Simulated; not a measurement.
# The (100) face of fcc Pt (8-atom slab): surface electronic structure, part 2 of 3

Aim: the bands that angle-resolved photoemission would see on the (100) face of fcc Pt (8-atom slab), and the vacuum level. Spin–orbit coupling is left out of the bands unless a step names it.

DFT, PBEsol, plane-wave PAW, default files, scalar-relativistic.

So far, work function, upper face (eV): step 2 (relaxation) 5.80.

### Step 3. Bands by layer

The main run: bands along the zone's path, each state's share in the top and middle regions, the DOS and the planar potential.

Input file input.yaml:

```yaml
crystal:
  lattice:
    - [2.7731313745, 0.0, 0.0]
    - [-2.7731313745, 2.7731313745, 0.0]
    - [0.0, 0.0, 29.7263]
  atoms:
    - { symbol: Pt, position: [1.0, 1.0, 0.728151753] }
    - { symbol: Pt, position: [1.0, 0.5, 0.6642789232] }
    - { symbol: Pt, position: [1.0, 1.0, 0.5988075344] }
    - { symbol: Pt, position: [1.0, 0.5, 0.532982578] }
    - { symbol: Pt, position: [1.0, 1.0, 0.467017422] }
    - { symbol: Pt, position: [1.0, 0.5, 0.4011924656] }
    - { symbol: Pt, position: [1.0, 1.0, 0.3357210768] }
    - { symbol: Pt, position: [1.0, 0.5, 0.271848247] }
kpoints:
  mp_grid: { grid: [18, 18, 1] }
scf:
  occupations: { method: fermi_dirac, width: 0.05 }
  n_extra_bands: 9
hamiltonian:
  xc: pbesol
  pseudopotentials: { kind: paw }
output:
  forces: true
  write_potential: true
  volumetric_format: []
  efg: { contact_densities: true }
  dos:
    projected: true
    de: 0.05
    e_range: [-30, 12]
    method: { smearing: { sigma: 0.15, scheme: gaussian } }
  eigenstates:
    kpoints:
      - [0.5, 0.0, 0.0]
      - [0.45833333, 0.0, 0.0]
      - [0.41666667, 0.0, 0.0]
      - [0.375, 0.0, 0.0]
      - [0.33333333, 0.0, 0.0]
      - [0.29166667, 0.0, 0.0]
      # [... 29 more points ...]
      - [0.05555556, 0.05555556, 0.0]
      - [0.02777778, 0.02777778, 0.0]
    e_range: [-8.0, 4.0]
    unfold:
      supercell_matrix: [[1, 0, 0], [0, 1, 0], [0, 0, 1]]
      layers:
        axis: 3
        edges: [0.137287, 0.368457, 0.403391, 0.596609, 0.631542, 0.862712]
```

On the command line:

```console
$ dft run input.yaml --threads 4 --pin off --max-ram 12288MiB --backend cpu --events-out ev --progress --plain --runs-dir out
```

Numbers of over 12 decimals in the logs are rounded to 6 here.

The log of the run:

```text
[...]
Pt: output.efg is read without spin–orbit coupling, which moves field gradients at and beside such atoms by some per cent and up to a factor of two; PAW files take it under magnetization.noncollinear and magnetization.spin_orbit
[...]
Crystal: 8 atoms, lattice volume = 228.603 Å³
Basis set: ecut = 420 eV, 4559 PW (Γ), exchange–correlation on 40×54×400 points (8 copies of the dense FFT grid, shifted against one another)
Bands: 81, of which v1, the nominal top of the filled ones, is band 72 counted from 1 (71 counted from 0)
Symmetry: 16 space group operations
[...]
k-points: 55 of 324
[...]
SCF iter   1: F=—  HF=-99068.644716 eV  |F-HF|=—  |Δ(HF+E_count)|=         —  Δρ=2.09e-2  dr2=2.05e1  ethr=1.77e-3  ⟨swp⟩=7.4  Hψ=18700  notcnv=0  defer=23
[...]
SCF iter  11: F=-99068.434420 eV  HF=-99068.434420 eV  |F-HF|=1.35e-8  |Δ(HF+E_count)|=   2.71e-9  Δρ=2.86e-6  dr2=5.29e-8  ethr=6.94e-11  ⟨swp⟩=10.3  Hψ=31893  notcnv=0
SCF 1 converged in 11 iterations: F = -99068.434420 eV  dr2 = 5.29e-8
[...]
NSCF: frozen V_eff on 37 k-points
[...]
SCF converged after 11 iterations
Free energy (F): -99068.434420 eV
[...]
Internal energy: -99068.299689 eV  (E = F + TS)
E sigma→0 (E₀):  -99068.367054 eV
Entropy (-TS):   -0.134731 eV (-16.841 meV/atom)
Fermi energy:    9.504896 eV
[...]
--- Forces (eV/Å), atoms counted from 1 ---
  atom   1  Pt     0.00000000     0.00000000     0.02098768
  atom   2  Pt     0.00000000     0.00000000    -0.00073923
  atom   3  Pt     0.00000000     0.00000000    -0.01015829
  atom   4  Pt     0.00000000     0.00000000    -0.00406764
  atom   5  Pt     0.00000000     0.00000000     0.00406764
  atom   6  Pt     0.00000000     0.00000000     0.01015829
  atom   7  Pt     0.00000000     0.00000000     0.00073923
  atom   8  Pt     0.00000000     0.00000000    -0.02098768
  max |Σ_I F_I| component: 6.94e-18 eV/Å
--- PAW observables at the nuclei: V_zz in 10²¹ V/m², potentials from the cell's mean, atoms counted from 1 ---
  atom   1  Pt V_zz =    +2.509115   η = 0.0000   by run symmetry: allowed
            electrostatic potential = -16113.337148 V   contact ρ = 12069324.215280 e/Å³
  atom   2  Pt V_zz =    +2.508555   η = 0.0000   by run symmetry: allowed
            electrostatic potential = -16112.732025 V   contact ρ = 12069308.409456 e/Å³
  atom   3  Pt V_zz =    -1.122177   η = 0.0000   by run symmetry: allowed
            electrostatic potential = -16112.762398 V   contact ρ = 12069308.335386 e/Å³
  atom   4  Pt V_zz =    -0.582746   η = 0.0000   by run symmetry: allowed
            electrostatic potential = -16112.822195 V   contact ρ = 12069304.620609 e/Å³
  atom   5  Pt V_zz =    -0.582746   η = 0.0000   by run symmetry: allowed
            electrostatic potential = -16112.822195 V   contact ρ = 12069304.620609 e/Å³
  atom   6  Pt V_zz =    -1.122177   η = 0.0000   by run symmetry: allowed
            electrostatic potential = -16112.762398 V   contact ρ = 12069308.335386 e/Å³
  atom   7  Pt V_zz =    +2.508555   η = 0.0000   by run symmetry: allowed
            electrostatic potential = -16112.732025 V   contact ρ = 12069308.409456 e/Å³
  atom   8  Pt V_zz =    +2.509115   η = 0.0000   by run symmetry: allowed
            electrostatic potential = -16113.337148 V   contact ρ = 12069324.215280 e/Å³
--- Band table (eV; the first three rows and the last of 55) ---
  k-point 0: bands = [... 68 lower, 8.8877, 8.8877, 8.9672, 9.1955, 9.3100, 9.5460, 9.5460, 9.5731, ... 5 higher]
  k-point 1: bands = [... 68 lower, 8.6393, 8.6863, 9.1528, 9.1753, 9.2874, 9.3153, 9.5091, 9.5375, ... 5 higher]
  k-point 2: bands = [... 68 lower, 8.5012, 8.6546, 8.8102, 9.0153, 9.2111, 9.3535, 9.3919, 9.4994, ... 5 higher]
  k-point 54: bands = [... 68 lower, 10.0061, 10.0061, 10.5051, 10.5051, 11.8986, 11.8986, 13.3612, 13.3612, ... 5 higher]
```

Run time: 26 s. Hardware: 4 threads of Intel Xeon Platinum 8375C at 2.90GHz (Ice Lake), shared host; peak memory 1.2 GiB; 100 s of CPU time.

In the SCF lines HF is the Harris–Foulkes energy and dr2 the Hartree energy of the density residual, in eV; the loop may stop once dr2 is under the threshold and the program's other checks hold. Hψ counts applications of the Hamiltonian.

This step gave:

```
free energy                                    : -99068.4344 eV
energy at zero smearing                        : -99068.3671 eV
smearing term TS                               : 0.1347 eV
Fermi energy                                   : 9.505 eV
zero of energy                                 : Fermi level
share of occupied states in no projected shell : 0.0146 of the occupied states in the window
DOS at the Fermi level                         : 15.84 states/eV/cell
work function, upper face                      : 5.792 eV
work function, lower face                      : 5.792 eV
```

A(k,E), total over k along the path and E. Zero: Fermi level.

Ten even steps from '0' (0.3 eV⁻¹) to '9' (12.3 eV⁻¹), each cell a mean:
```
000000010000241000000000000003
100010000000123010010000000002
420101011101212201001010111012
752222344332331222322223433323
673222466446555533565335653465
366323554435443344324334544355
447335445443333356333454454433
336645676642232247323456666422
234864656633222365533456566332
112676554444333442454455544443
111265243345335521245642433443
012136544587655422323565345876
212235756899876442465567568998
112533233355897543235533333569
113543211234446443335542113344
234583111122002443444421112210
335663111121112345434421112111
346634211222221366543342112222
555213433421122345763234343211
552101343211223322223113432112
310110122112333000001111221133
000010011012110000000101110121
```
Columns: k along the path (Å⁻¹) from 0 to 6.40 (not evenly spaced); rows upwards: E (eV) from -7.7 to 1.82.

A(k,E), top over k along the path and E. Zero: Fermi level.

Ten even steps from '0' (0.07 eV⁻¹) to '9' (2.88 eV⁻¹), each cell a mean:
```
000100011000341101101000110003
211010110000233110010101100002
530111111101212201001011111022
653222355433431333323234544334
674334698557665544555447885576
486335655546665344434455555466
559436545563335568555565465633
338865676743223369434556766432
134975767733232476743467676333
111676555564433551575555555644
221275233365445621147853334654
012147544599876422223675445998
212346756878997443355567568789
113632243244776543235423433457
113542222223335544445432222333
344483111121002544555421111210
555654211211112355444431112111
456425312333322366543353123333
554112545532222334553125455222
441111243112223211112112531122
110010111112332000000111111123
000000011011100000000101110111
```
Columns: k along the path (Å⁻¹) from 0 to 6.40 (not evenly spaced); rows upwards: E (eV) from -7.7 to 1.82.

A(k,E), middle over k along the path and E. Zero: Fermi level.

Ten even steps from '0' (0.14 eV⁻¹) to '9' (5.40 eV⁻¹), each cell a mean:
```
000000000000120000000000000002
000000000000122000000000000001
210101000001112100000000000011
742121232222221222221122322222
562111233234334532564222332343
245212343224332344214223432243
225223334332222134112333343322
224424555431221124211245554312
233642445521221234222344455212
112475544323223232322344443232
111144233224224311233332422242
002114434454444412323454344544
111124645799554332464456457985
011333233345896532125532333459
112443211234455432224442112344
223473111122002333233421111210
224452111110001344334321111100
344633111111111255432221111111
555213212221112345772132122211
553101322311112422223113233111
320110132112333000001101321123
000000011012210000000101110122
```
Columns: k along the path (Å⁻¹) from 0 to 6.40 (not evenly spaced); rows upwards: E (eV) from -7.7 to 1.82.

Peaks of A(k,E) at the labelled points: for each region the eleven nearest the zero at most, each over 6 % of that point's highest, and the highest may be left out; weight and spread sum the levels within three half widths or 0.3 eV, so near peaks share levels. Peaks of the spectral function, the first 40 of 159 rows:

| point | weight on | E (eV) | A (1/eV) | weight near the peak | rms spread of levels (eV) |
| --- | --- | --- | --- | --- | --- |
| (½,0) | total | -5.34 | 5.956 | 4 | 0.144 |
| (½,0) | total | -4.76 | 4.971 | 2 | 0 |
| (½,0) | total | -3.7 | 4.616 | 2 | 0 |
| (½,0) | total | -2.5 | 4.722 | 2 | 0 |
| (½,0) | total | -1.72 | 5.17 | 2 | 0 |
| (½,0) | total | -1.12 | 7.868 | 4 | 0.068 |
| (½,0) | total | -0.4 | 6.315 | 6 | 0.188 |
| (½,0) | total | -0.02 | 9.828 | 8 | 0.301 |
| (½,0) | total | 0.46 | 13.56 | 8 | 0.191 |
| (½,0) | total | 1 | 5.528 | 2 | 0 |
| (½,0) | top | -5.34 | 2.131 | 1.382 | 0.142 |
| (½,0) | top | -4.76 | 1.271 | 0.495 | 0 |
| (½,0) | top | -3.7 | 1.082 | 0.464 | 0 |
| (½,0) | top | -2.5 | 1.295 | 0.559 | 0 |
| (½,0) | top | -1.72 | 0.857 | 0.276 | 0 |
| (½,0) | top | -1.12 | 2.385 | 1.245 | 0.068 |
| (½,0) | top | -0.4 | 1.997 | 1.597 | 0.199 |
| (½,0) | top | -0.02 | 2.234 | 2.594 | 0.343 |
| (½,0) | top | 0.42 | 2.537 | 1.469 | 0.19 |
| (½,0) | top | 1 | 2.352 | 1 | 0 |
| (½,0) | middle | -6.6 | 3.959 | 3.297 | 0.272 |
| (½,0) | middle | -6.12 | 3.266 | 1.542 | 0.077 |
| (½,0) | middle | -5.62 | 2.12 | 0.994 | 0.125 |
| (½,0) | middle | -4.76 | 1.951 | 0.822 | 0 |
| (½,0) | middle | -3.7 | 1.595 | 0.689 | 0 |
| (½,0) | middle | -2.5 | 1.66 | 0.694 | 0 |
| (½,0) | middle | -1.72 | 2.504 | 1.046 | 0 |
| (½,0) | middle | -1.12 | 2.303 | 1.128 | 0.068 |
| (½,0) | middle | -0.02 | 3.848 | 2.028 | 0.161 |
| (½,0) | middle | 0.48 | 6.137 | 2.805 | 0.026 |
| Γ | total | -3.78 | 8.37 | 6 | 0.178 |
| Γ | total | -3.52 | 6.704 | 5 | 0.145 |
| Γ | total | -2.92 | 7.104 | 4 | 0.103 |
| Γ | total | -2.8 | 7.057 | 4 | 0.103 |
| Γ | total | -2.24 | 7.93 | 4 | 0.127 |
| Γ | total | -1.58 | 10.98 | 8 | 0.2 |
| Γ | total | -0.58 | 8.277 | 6 | 0.226 |
| Γ | total | 0.06 | 10.48 | 8 | 0.233 |
| Γ | total | 0.38 | 6.387 | 6 | 0.16 |
| Γ | total | 1.32 | 2.652 | 1 | 0 |

The DOS has structure finer than the step of the table below, so its rows give means over 0.5 eV, whole bins alone (the curve runs from -12.0 to 1.52 eV). Peaks (eV: height): total -5.58: 10.8, -3.48: 17.3, -1.98: 12.6, -0.07: 15.9; Pt 5d -5.58: 9.64, -3.48: 16.3, -1.98: 11.9, -0.07: 15.2; Pt 6s -7.08: 1.99, -3.77: 0.735, 1.02: 1.09; Pt 6p* -3.67: 0.344, -2.67: 0.304, -2.08: 0.321, 1.32: 0.388.

* holds the states left over by the projection beside any projected weight of its own. Table of DOS by E, zero at the Fermi level; means over each step; values in states/eV/cell:

| E (eV) | total | Pt 5d | Pt 6s | Pt 6p* |
| --- | --- | --- | --- | --- |
| -11.0 | 0 | 0 | 0 | 0 |
| -10.5 | 0.00893 | 0 | 0.00888 | 4.0e-5 |
| -10.0 | 0.200 | 5.3e-4 | 0.198 | 0.00126 |
| -9.5 | 0.449 | 0.00487 | 0.439 | 0.00476 |
| -9.0 | 0.577 | 0.0174 | 0.552 | 0.00811 |
| -8.5 | 0.873 | 0.0556 | 0.803 | 0.0147 |
| -8.0 | 1.11 | 0.149 | 0.938 | 0.0195 |
| -7.5 | 2.28 | 0.823 | 1.42 | 0.0318 |
| -7.0 | 5.05 | 3.13 | 1.86 | 0.0485 |
| -6.5 | 8.62 | 6.73 | 1.82 | 0.0715 |
| -6.0 | 10.0 | 8.69 | 1.25 | 0.0883 |
| -5.5 | 9.45 | 8.56 | 0.762 | 0.125 |
| -5.0 | 8.89 | 8.42 | 0.311 | 0.164 |
| -4.5 | 10.6 | 9.98 | 0.417 | 0.181 |
| -4.0 | 11.8 | 11.0 | 0.596 | 0.253 |
| -3.5 | 15.6 | 14.6 | 0.684 | 0.329 |
| -3.0 | 10.5 | 9.77 | 0.470 | 0.267 |
| -2.5 | 10.9 | 10.2 | 0.438 | 0.259 |
| -2.0 | 11.7 | 11.0 | 0.474 | 0.260 |
| -1.5 | 11.0 | 10.4 | 0.410 | 0.194 |
| -1.0 | 11.2 | 10.5 | 0.466 | 0.218 |
| -0.5 | 11.7 | 11.0 | 0.480 | 0.175 |
| 0.0 | 13.9 | 13.2 | 0.571 | 0.136 |
| 0.5 | 4.91 | 4.14 | 0.602 | 0.167 |
| 1.0 | 2.74 | 1.54 | 0.876 | 0.321 |

This run's widths, added to any smearing of the DOS itself: Gaussian 0.35 eV, Lorentzian 0.2 eV plus 0.03 an eV of depth. The intensity by binding energy, zero at the Fermi level; values in % of the maximum within 13 eV:

| binding energy (eV) | 21.2 eV | 100 eV | 150 eV | 1486.7 eV | 5950 eV |
| --- | --- | --- | --- | --- | --- |
| -1.0 | 3.07 | 3.14 | 3.12 | 3.04 | 3.04 |
| -0.5 | 7.22 | 7.38 | 7.31 | 7.17 | 7.14 |
| 0.0 | 52.6 | 53.4 | 53.1 | 52.4 | 52.2 |
| 0.5 | 82.1 | 84.9 | 83.8 | 81.2 | 80.8 |
| 1.0 | 81.4 | 85.9 | 84.0 | 79.9 | 79.4 |
| 1.5 | 81.3 | 84.9 | 83.3 | 80.0 | 79.6 |
| 2.0 | 83.8 | 86.8 | 85.5 | 82.7 | 82.4 |
| 2.5 | 79.9 | 83.4 | 81.9 | 78.7 | 78.3 |
| 3.0 | 80.6 | 82.9 | 82.0 | 79.8 | 79.6 |
| 3.5 | 99.6 | 99.7 | 99.7 | 99.5 | 99.5 |
| 4.0 | 83.7 | 82.7 | 83.2 | 84.0 | 84.2 |
| 4.5 | 74.3 | 73.6 | 73.9 | 74.5 | 74.5 |
| 5.0 | 65.5 | 65.3 | 65.5 | 65.7 | 65.7 |
| 5.5 | 62.4 | 62.0 | 62.9 | 63.0 | 63.7 |
| 6.0 | 60.3 | 59.3 | 61.1 | 61.6 | 63.1 |
| 6.5 | 46.5 | 44.7 | 47.4 | 48.4 | 50.7 |
| 7.0 | 25.7 | 24.6 | 27.2 | 27.6 | 30.1 |
| 7.5 | 11.1 | 10.8 | 12.7 | 12.5 | 14.7 |
| 8.0 | 4.85 | 4.81 | 6.16 | 5.78 | 7.38 |
| 8.5 | 2.77 | 2.80 | 3.86 | 3.49 | 4.78 |
| 9.0 | 1.81 | 1.85 | 2.63 | 2.35 | 3.30 |
| 9.5 | 1.30 | 1.33 | 1.89 | 1.68 | 2.38 |
| 10.0 | 0.974 | 0.989 | 1.29 | 1.19 | 1.57 |
| 10.5 | 0.764 | 0.766 | 0.885 | 0.847 | 0.993 |
| 11.0 | 0.628 | 0.626 | 0.684 | 0.668 | 0.737 |
| 11.5 | - | 0.528 | 0.566 | 0.556 | 0.600 |

Maxima picked by a test of local sharpness, so broad peaks and shoulders can be missing; peaks within 0.45 eV of a curve's cut are left out. Valence peaks, by row:

| photon energy (eV) | binding energy (eV) | height (% of the maximum within 13 eV) | main shell | its share (%) |
| --- | --- | --- | --- | --- |
| 21.2 | 5.6 | 62.87 | Pt 5d | 99.49 |
| 21.2 | 3.55 | 100 | Pt 5d | 99.52 |
| 21.2 | 2.05 | 84.01 | Pt 5d | 99.53 |
| 21.2 | 1.1 | 81.93 | Pt 5d | 99.58 |
| 21.2 | 0.4 | 82.58 | Pt 5d | 99.66 |
| 100 | 5.6 | 62.35 | Pt 5d | 99.4 |
| 100 | 3.5 | 100 | Pt 5d | 99.73 |
| 100 | 2.05 | 87.09 | Pt 5d | 99.75 |
| 100 | 1.1 | 86.39 | Pt 5d | 99.75 |
| 100 | 0.45 | 84.96 | Pt 5d | 99.75 |
| 150 | 5.65 | 63.46 | Pt 5d | 97.17 |
| 150 | 3.5 | 100 | Pt 5d | 98.8 |
| 150 | 2.05 | 85.76 | Pt 5d | 98.88 |
| 150 | 1.1 | 84.5 | Pt 5d | 98.89 |
| 150 | 0.45 | 83.93 | Pt 5d | 98.89 |
| 1487 | 5.65 | 63.6 | Pt 5d | 98.28 |
| 1487 | 3.55 | 100 | Pt 5d | 99.17 |
| 1487 | 2.05 | 82.9 | Pt 5d | 99.24 |
| 1487 | 1.1 | 80.38 | Pt 5d | 99.26 |
| 1487 | 0.4 | 81.83 | Pt 5d | 99.31 |
| 5950 | 5.65 | 64.49 | Pt 5d | 95.81 |
| 5950 | 3.55 | 100 | Pt 5d | 97.95 |
| 5950 | 2.05 | 82.55 | Pt 5d | 98.14 |
| 5950 | 1.1 | 79.89 | Pt 5d | 98.18 |
| 5950 | 0.4 | 81.47 | Pt 5d | 98.29 |

The planar mean, electrostatic potential oscillates, so the rows of the table below give means over windows of 1.93 Å about each position, cut where the curve ends. Its maxima inside the range that stand out by 2 % of the span (Å: eV): 9.1: -3.61, 11.0: -3.23, 12.9: -2.96, 14.9: -2.85, 16.8: -2.96, 18.7: -3.23, 20.7: -3.61. Its minima: 8.0: -19.9, 10.0: -20.5, 11.9: -20.5, 13.8: -20.3, 15.9: -20.3, 17.8: -20.5, 19.8: -20.5, 21.7: -19.9.

From the Fermi level. The planar mean, electrostatic potential by z; means over each step:

z (Å), planar mean, electrostatic potential (eV) and a bar from the least value:
```
     0.96        5.8 ##############################
     2.90        5.8 ##############################
     4.83        5.8 ##############################
     6.76        1.1 ######################
     8.69      -12.4 
    10.62      -12.3 
    12.55      -12.2 #
    14.48      -12.1 #
    16.41      -12.2 #
    18.34      -12.3 
    20.27      -12.6 
    22.20       -8.3 #######
    24.13        5.6 ##############################
    26.06        5.8 ##############################
    27.99        5.8 ##############################
```

(Part 2 of 3 ends here.)

[Logs are printed without paths, hosts, clocks, repeated set-up lines and the standing remarks that a program may print on its own settings, such as how far it seeks lower states.]

[Hosts, paths, dates, database ids (printed as entryN), source tags and the programs' standing remarks are cut or masked in the printed files.]

[Maps of the electrostatic potential energy from the program leave out the sawtooth potential of an applied field or a dipole correction, so their vacuum need not be flat; work functions include it.]
